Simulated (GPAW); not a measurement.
# Bands by layer and vacuum level of the (001) face of hcp Mg (6-atom slab), part 2 of 2

Wanted: the bands by layer, the work function or ionisation potential, and valence spectra of the (001) face of hcp Mg (6-atom slab).

What experiments report for this system:
- Work function, clean Mg(0001) work function: 3.84 eV (clean Mg surface, quoted literature value; literature value quoted for comparison; surface orientation of the measured sample not stated explicitly). Quoted in “O adsorption and incipient oxidation of the Mg(0001) surface”, 2003, arxiv:cond-mat/0307038.
- Relaxation, expansion of first interlayer distance relative to bulk spacing: 1.7 % (clean Mg(0001), quoted literature value; literature value quoted for comparison; temperature not stated). Quoted in “O adsorption and incipient oxidation of the Mg(0001) surface”, 2003, arxiv:cond-mat/0307038.

GPAW 26.7.0; DFT, PBEsol, PAW datasets of GPAW, plane waves, scalar-relativistic.

So far, work function, upper face (eV): step 3 (relaxation) 3.77.

## Step 4: Bands by layer

The main run: bands along the zone's path, each state's share in the top and middle regions, the DOS and the planar potential.

Contents of run.py:

```python
import json
import numpy as np
from ase import Atoms
from ase.parallel import paropen
from gpaw import GPAW, PW, FermiDirac, Mixer, MixerDif, setup_paths

setup_paths.insert(0, '.')
atoms = Atoms(['Mg', 'Mg', 'Mg', 'Mg', 'Mg', 'Mg'],
              cell=[[3.2093, 0.0, 0.0], [-1.60465, 2.779335, 0.0], [0.0, 0.0, 29.02575]],
              scaled_positions=[[0.333335, 0.666665, 0.722397], [0.666665, 0.333335, 0.632874], [0.333333, 0.666667, 0.544877], [0.666667, 0.333333, 0.455123], [0.333335, 0.666665, 0.367126], [0.666665, 0.333335, 0.277603]],
              pbc=(True, True, True))
params = dict(mode=PW(420),
              xc='PBEsol',
              kpts={'size': (12, 12, 1), 'gamma': True},
              occupations=FermiDirac(0.05),
              nbands=-9,
              maxiter=200,
              txt='gs.txt',
              mixer=Mixer(0.05, 8, 80))
atoms.calc = calc = GPAW(**params)
atoms.get_potential_energy()
ef = calc.get_fermi_level()
nk, ns = len(calc.get_ibz_k_points()), calc.get_number_of_spins()
out = dict(free=atoms.get_potential_energy(force_consistent=True), ef=ef, nel=calc.get_number_of_electrons(), cell=atoms.cell[:], frac=atoms.get_scaled_positions(wrap=False),
           eig=[[calc.get_eigenvalues(k, s) for k in range(nk)] for s in range(ns)], forces=atoms.get_forces(apply_constraint=False))
out['v'] = calc.get_electrostatic_potential().mean(axis=(0, 1))
out['site_potential'] = calc.get_atomic_electrostatic_potentials()
dos = calc.dos(shift_fermi_level=False)
e = ef + np.arange(-30, 12, 0.05)
out['e'], out['dos'] = e - ef, dos.raw_dos(e, width=0.15)
kpts = [[0.333333, 0.333333, 0.0], [0.316667, 0.316667, 0.0], [0.3, 0.3, 0.0], [0.283333, 0.283333, 0.0], ..., [0.35, 0.3, 0.0]]  # list cut here
bands = calc.fixed_density(kpts=kpts, symmetry='off', txt='bands.txt', convergence={'bands': -2})
out['band_e'] = [[bands.get_eigenvalues(k, s) for k in range(len(kpts))] for s in range(ns)]
bands.write('bands.gpw', mode='all')
with paropen('out.json', 'w') as f:
    json.dump(out, f, default=lambda a: a.tolist())
```

The run is started by

```console
$ gpaw-setup -f PBEsol Mg > setup.log
$ OMP_NUM_THREADS=1 mpirun -n 8 gpaw python run.py > run.log
```

Wall time 63 s (8 MPI ranks of Intel Xeon at 2.60GHz (Ice Lake), shared host).

This step gave:

* Fermi energy: 0.1476 eV
* work function, upper face: 3.768 eV
* work function, lower face: 3.768 eV
* DOS at the Fermi level: 3.633 states/eV/cell

A(k,E), total over k along the path and E. Zero: Fermi level.

Ten even steps from '_' (0.01 eV⁻¹) to '@' (6.08 eV⁻¹), each cell a mean:
```
++--++%%--....______..::::::::..____..::::--::::......::==++
--==**++::____::__________________......------......--++::--
--====::....____::..__________..::____..==--::--====--::==--
==++++::......____..::::::::::..______::::==::::....::==**==
##%%--....__....____________________::__..::==----====::==##
@@==....__..__....______________..::__....::::----::..==++@@
++--..........__..::..______..::..__....__::--::::--++++****
..--::....__....____..::::::....__....__....==++++==++**==..
__::::......__..::..____________::..__......::++**##**--____
__..::::......____::::......::::..__........::++++--..______
____::::......::______......______........::--..____________
______::::......::..____________::..__::..::::______________
______::::::....__..::......::::..__::..::--________________
________::::..::..____......____..::..::::..________________
________..--::....::..______..::::..::::::__________________
__________..::::....::::::::::....::::::____________________
____________::--::::..........::::::--______________________
______________::--::::::::::::::--::..______________________
________________::----::::::::--::__________________________
__________________..::------::..____________________________
________________________..__________________________________
____________________________________________________________
```
Columns: k along the path (Å⁻¹) from 0 to 3.09; rows upwards: E (eV) from -7.7 to 2.24.

A(k,E), top over k along the path and E. Zero: Fermi level.

Values in eV⁻¹, 12 rows by 16 columns, each cell a mean:
```
0.50 0.69 0.25 0.21 0.11 0.18 0.27 0.24 0.10 0.19 0.27 0.44 0.28 0.17 0.32 0.46
0.53 0.32 0.19 0.09 0.19 0.22 0.15 0.19 0.23 0.10 0.22 0.47 0.36 0.41 0.41 0.57
0.82 0.25 0.19 0.20 0.09 0.08 0.15 0.11 0.05 0.17 0.18 0.27 0.45 0.46 0.41 0.77
0.29 0.24 0.15 0.19 0.21 0.20 0.11 0.15 0.23 0.17 0.17 0.25 0.42 0.50 0.60 0.37
0.10 0.28 0.20 0.14 0.21 0.13 0.18 0.15 0.16 0.18 0.16 0.23 0.47 0.44 0.27 0.05
0.02 0.20 0.25 0.18 0.11 0.20 0.22 0.22 0.13 0.16 0.19 0.27 0.16 0.08 0.03 0.02
0.01 0.07 0.25 0.22 0.19 0.17 0.10 0.13 0.20 0.17 0.26 0.21 0.03 0.02 0.01 0.01
0.01 0.01 0.16 0.27 0.24 0.14 0.18 0.15 0.19 0.26 0.25 0.06 0.01 0.01 0.01 0.01
0.00 0.01 0.03 0.21 0.26 0.26 0.26 0.26 0.26 0.26 0.12 0.01 0.01 0.01 0.00 0.00
0.00 0.00 0.01 0.05 0.20 0.28 0.26 0.27 0.25 0.13 0.02 0.01 0.00 0.00 0.00 0.00
0.00 0.00 0.00 0.01 0.04 0.15 0.20 0.18 0.08 0.02 0.01 0.00 0.00 0.00 0.00 0.00
0.00 0.00 0.00 0.00 0.01 0.02 0.02 0.02 0.01 0.01 0.00 0.00 0.00 0.00 0.00 0.00
```
Columns: k along the path (Å⁻¹) from 0 to 3.09; rows upwards: E (eV) from -7.7 to 2.24.

A(k,E), middle over k along the path and E. Zero: Fermi level.

Ten even steps from '_' (0.00 eV⁻¹) to '@' (1.15 eV⁻¹), each cell a mean:
```
==--==**==....______________________..::::..::........::++==
::==++==::____..__________________....::::::::......--++::::
::====::..______....__________..::______==::..==++++--::::::
==--**::__..______..::::::::::..______....--::::......--++==
++##--....__..______________________..__..::==::::::::..==##
@@++....__..__..__________________..__....--::::::....==++##
**--......__..__....__________....____..__--::::::==++==++%%
::::::__..____..____..........____....__....--==++----****..
__::::..__::____..______________....__......--==--++##==..__
__..::::..__::____......__......____....__..::**##++::______
____::::..__..::______......______....__..::::::..__________
____..::::..__..::..____________::..__..::::::______________
______::::::..____::::......::::..__....::::________________
________::::::..______......______....::::::________________
________..::::::....__________......::..::__________________
__________::..::::............__..::..--____________________
____________--::::--::..__....--::..--..____________________
______________--::..::------::....--..______________________
________________----..........::--..________________________
__________________::----------::____________________________
______________________......________________________________
____________________________________________________________
```
Columns: k along the path (Å⁻¹) from 0 to 3.09; rows upwards: E (eV) from -7.7 to 2.24.

Peaks of A(k,E) at the labelled points: for each region the eleven nearest the zero at most, each over 6 % of that point's highest, and the highest may be left out; weight and spread sum the levels within three half widths or 0.3 eV, so near peaks share levels. Peaks of the spectral function, the first 40 of 53 rows:

```tsv
point	weight on	E (eV)	A (1/eV)	weight near the peak	rms spread of levels (eV)
K	total	-0.46	7.633	6	0.17
K	total	-0.14	7.888	6	0.17
K	total	0.42	6.723	3	0.038
K	total	1.26	2.707	1	0
K	total	1.9	4.699	3	0.207
K	top	-0.14	0.935	0.485	0.15
K	top	0.42	1.793	0.848	0.036
K	top	1.26	0.644	0.249	0
K	top	1.9	0.852	0.56	0.211
K	middle	-0.48	2.089	1.133	0.127
K	middle	0.44	1.231	0.574	0.04
K	middle	1.26	0.297	0.093	0
K	middle	1.9	0.696	0.482	0.214
Γ	total	-6.72	2.451	2	0.198
Γ	total	-6.34	2.524	2	0.198
Γ	total	-5.68	2.349	1	0
Γ	total	-4.82	2.266	1	0
Γ	total	-3.68	2.213	1	0
Γ	total	-2.32	2.207	1	0
Γ	total	-1.12	2.192	1	0
Γ	total	0.58	2.179	1	0
Γ	total	2.06	2.209	1	0
Γ	top	-6.7	0.154	0.191	0.169
Γ	top	-6.34	0.352	0.191	0.169
Γ	top	-5.68	0.524	0.23	0
Γ	top	-4.82	0.538	0.24	0
Γ	top	-3.68	0.449	0.202	0
Γ	top	-2.32	0.478	0.217	0
Γ	top	-1.12	0.511	0.234	0
Γ	top	0.58	0.532	0.245	0
Γ	top	2.06	0.616	0.282	0
Γ	middle	-6.74	0.688	0.341	0.106
Γ	middle	-5.68	0.587	0.265	0
Γ	middle	-4.82	0.206	0.083	0
Γ	middle	-3.68	0.46	0.212	0
Γ	middle	-2.32	0.276	0.124	0
Γ	middle	-1.12	0.27	0.122	0
Γ	middle	0.58	0.388	0.18	0
Γ	middle	2.06	0.172	0.077	0
M	total	-1.98	5.008	4	0.183
```

The planar mean, electrostatic potential oscillates, so the rows of the table below give means over windows of 2.59 Å about each position, cut where the curve ends. Its maxima inside the range that stand out by 2 % of the span (Å: eV): 9.3: 1.01, 11.9: 0.923, 14.5: 1.07, 17.1: 0.923, 19.7: 1.01. Its minima: 8.1: -9.89, 10.7: -9.85, 13.2: -9.84, 15.9: -9.84, 18.3: -9.85, 20.9: -9.89.

From the Fermi level. Planar mean, electrostatic potential against z; means over each step:

z (Å), planar mean, electrostatic potential (eV) and a bar from the least value:
```
     1.29       3.77 ##############################
     3.88       3.76 ##############################
     6.47       1.24 ####################
     9.06      -3.41 #
    11.65      -3.55 
    14.24      -3.38 #
    16.84      -3.57 
    19.42      -3.40 #
    22.02      -1.39 #########
    24.60       3.73 ##############################
    27.20       3.77 ##############################
```

The DOS has structure finer than the step of the table below, so its rows give means over 0.5 eV, whole bins alone (the curve runs from -8 to 2.5 eV). Peaks (eV: height): -3.10: 2.80, -2.00: 3.08, -1.20: 3.11, 0.00: 3.63, 1.10: 3.99, 1.50: 3.48, 1.90: 4.28.

DOS against E, zero at the Fermi level; means over each step:

```tsv
E (eV)	DOS (states/eV/cell)
-7.5	0
-7.0	0.0324
-6.5	0.424
-6.0	0.765
-5.5	1.01
-5.0	1.20
-4.5	1.45
-4.0	1.77
-3.5	1.50
-3.0	2.22
-2.5	1.80
-2.0	2.49
-1.5	2.38
-1.0	2.87
-0.5	2.42
0.0	3.07
0.5	2.26
1.0	3.36
1.5	3.21
2.0	3.26
```

Electrostatic potential energy averaged over the atom's compensation charge by atom:

```tsv
atom	electrostatic potential energy averaged over the atom's compensation charge (eV)
Mg1	-56.3
Mg2	-56.0
Mg3	-56.0
Mg4	-56.0
Mg5	-56.0
Mg6	-56.3
```

States with weight above 0.08 nearest the zero at K of the zone, within the window kept, -6.7 to 2.3 eV (levels that the program groups as degenerate share a row):

```tsv
E (eV)	weight, total	weight, top	weight, middle
-0.48	1.00	0.05	0.31
-0.47	2.00	0.08	0.63
-0.14	2.00	0.21	0.16
-0.12	1.00	0.15	0.03
0.40	2.00	0.61	0.32
0.48	1.00	0.24	0.26
1.27	1.00	0.25	0.09
1.89	2.00	0.36	0.29
```

States with weight above 0.08 nearest the zero at Γ of the zone, within the window kept, -6.7 to 2.3 eV (levels that the program groups as degenerate share a row):

```tsv
E (eV)	weight, total	weight, top	weight, middle
-6.74	1.00	0.05	0.32
-6.34	1.00	0.14	0.03
-5.67	1.00	0.23	0.27
-4.81	1.00	0.24	0.08
-3.67	1.00	0.20	0.21
-2.32	1.00	0.22	0.12
-1.13	1.00	0.23	0.12
0.59	1.00	0.24	0.18
2.05	1.00	0.28	0.08
```

States with weight above 0.08 nearest the zero at M of the zone, within the window kept, -6.7 to 2.3 eV (levels that the program groups as degenerate share a row):

```tsv
E (eV)	weight, total	weight, top	weight, middle
-1.99	1.00	0.04	0.31
-1.99	1.00	0.04	0.32
-1.64	1.00	0.14	0.04
-1.61	1.00	0.13	0.04
-1.05	1.00	0.26	0.23
-1.00	1.00	0.25	0.23
-0.04	1.00	0.22	0.12
0.04	1.00	0.21	0.10
0.99	1.00	0.20	0.21
1.11	1.00	0.19	0.23
```

The largest force component on a free atom is 0.014 eV/Å, so the atoms are at rest for these settings too.

## Step 5: Outcome

* work function: 3.77 eV

What this shows: The Fermi level of the (001) face of hcp Mg (6-atom slab) lies 3.77 eV below the vacuum. No level with weight over 0.3 between −3.0 and 2.3 eV at the labelled points has over 36 % of its weight in the top region and under 6 % in the middle, the test used here for a surface state; levels near these limits can still be surface states of a thicker slab. Against experiment, the work function is 3.77 eV here and 3.84 eV measured (quoted in “O adsorption and incipient oxidation of the Mg(0001) surface”, 2003, arxiv:cond-mat/0307038), 0.07 eV lower in the calculation. Small or evenly spaced maxima in the DOS and spectra can be ripples of the k-mesh or the slab's few quantum-well levels. The slab's own atoms span 12.9 Å, so bulk bands appear as a few quantum-well levels, and states of the two faces can mix.

[Logs are printed without paths, hosts, clocks, repeated set-up lines and the standing remarks that a program may print on its own settings, such as how far it seeks lower states.]

[Hosts, paths, dates, database ids (printed as entryN), source tags and the programs' standing remarks are cut or masked in the printed files.]

[Maps of the electrostatic potential energy from the unnamed code leave out the sawtooth potential of an applied field or a dipole correction, so their vacuum need not be flat; work functions include it.]
